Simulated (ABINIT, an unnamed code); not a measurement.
Planning a run of ABINIT 10.8.3 on K2Te (Fm-3m). The input:

```
acell 3*1.0 Angstrom
rprim 
  -0.000000000000 4.076000000000 4.076000000000
  4.076000000000 -0.000000000000 4.076000000000
  4.076000000000 4.076000000000 -0.000000000000
ntypat 2
znucl 19 52
natom 3
typat 1 1 2
xred 
  0.250000000000 0.250000000000 0.250000000000
  0.750000000000 0.750000000000 0.750000000000
  0.000000000000 0.000000000000 0.000000000000
pp_dirpath "pseudos"
pseudos "K.upf, Te.upf"
ecut 39
ngkpt 4 4 4
nshiftk 1
shiftk 0 0 0
kptopt 1
chksymbreak 0
nband 26
occopt 1
tolvrs 1e-10
nstep 60
prtwf 0
optforces 0
optstress 0
indata_prefix "in"
outdata_prefix "out"
tmpdata_prefix "tmp"
```

The database entry behind the starting cell differs from later determinations by our own check (0.1 to 0.3 % short, probably kX units), so it need not match the best structure at ambient conditions.

```sh
OMP_NUM_THREADS=1 mpirun -n 4 abinit run.abi > log
```

Question: How long will it take on 4 MPI ranks of Intel Xeon Platinum 8259CL at 2.50GHz (Skylake/Cascade Lake), shared host, and how much memory?

It took 47 s; on shared hardware allow 24 s to 94 s. Peak host memory was 0.54 GiB.

[Paths, hosts, dates, memory and timing lines, banners, echoed tables and standing remarks are left out of the program output.]

[Logs are printed without paths, hosts, clocks, repeated set-up lines and the standing remarks that a program may print on its own settings, such as how far it seeks lower states.]

[Runs of the session that timed out or met a known fault of the program may be left out.]

[Hosts, paths, dates, database ids (printed as entryN), source tags and the programs' standing remarks are cut or masked in the printed files.]

[G0W0 gaps are taken among the corrected bands and points alone; a level outside them can change the order at an edge.]

[Where the unnamed code stands beside ABINIT at settings called matched, ABINIT's density can come from a denser mesh and the files from another edition; pairs whose starting gaps differed by over 0.03 eV were left out, so agreement reads better than it is.]
